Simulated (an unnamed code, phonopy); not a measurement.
Records of electronic-structure calculations.

**Quasi-harmonic thermodynamics of Ag (Silver, Fm-3m)**

The structure is cubic, space group Fm-3m (No. 225). Conventional cell: a = 4.055 Å, b = 4.055 Å, c = 4.055 Å, α = 90.00°, β = 90.00°, γ = 90.00°. Ag has 12 Ag at 2.87 Å nearest.

```
Ag
1.0
     0.00000    2.02739    2.02739
     2.02739    0.00000    2.02739
     2.02739    2.02739    0.00000
Ag
1
Direct
  0.00000 0.00000 0.00000
```

```
method                                           : DFT PBEsol, scalar-relativistic, plane waves, PAW; PAW set soft_1
program                                          : the unnamed code and phonopy 4.10.0
settings of one run                              : cutoff 487.2 eV, 20×20×20 k-mesh, Methfessel-Paxton occupations, smearing width 0.2 eV, search for lower states off, highest temperature 1200 K, 4×4×4 q-mesh, PAW set soft 1
cost                                             : 4 runs, 24 min in all on 8 threads of Arm Neoverse V1, shared host (the runs of this entry)
notes                                            : The program’s warnings: thermal expansion settings. C_P at room temperature is 102 % of the classical 3R an atom; C_V is 98 %, and the rest is expansion work. In this metal the study includes the electrons’ free energy, which adds a term that grows with temperature, so the heat capacities need not level off at 3R.
settings of these figures                        : PBEsol, 487.2 eV, k 20×20×20, q 4×4×4
volume expansion coefficient at 298 K            : 56.02 1e-6/K
C_P at 298 K                                     : 25.53 J/mol-atom/K
entropy at 298 K                                 : 42.61 J/mol-atom/K
isothermal bulk modulus at 298 K                 : 107.6 GPa
Grüneisen parameter at 298 K                     : 2.511
volume at 298 K                                  : 16.94 Å³/atom
principal linear expansion coefficients at 298 K : 18.68, 18.68, 18.68 1e-6/K
```

Near room temperature Ag (Silver) expands by 56.0 × 10⁻⁶/K in volume by PBEsol, with C_P = 25.5 J/(mol K) per mole of atoms and B_T = 108 GPa. Between 298.15 and 1200 K the bulk modulus falls by 45 % and the Grüneisen parameter grows; in this range the quasi-harmonic approximation, which lacks anharmonicity at fixed volume, tends to overshoot.

[Logs are printed without paths, hosts, clocks, repeated set-up lines and the standing remarks that a program may print on its own settings, such as how far it seeks lower states.]

[Hosts, paths, dates, database ids (printed as entryN), source tags and the programs' standing remarks are cut or masked in the printed files.]

[A step with changed settings may run another functional than the one named; its input shows which.]
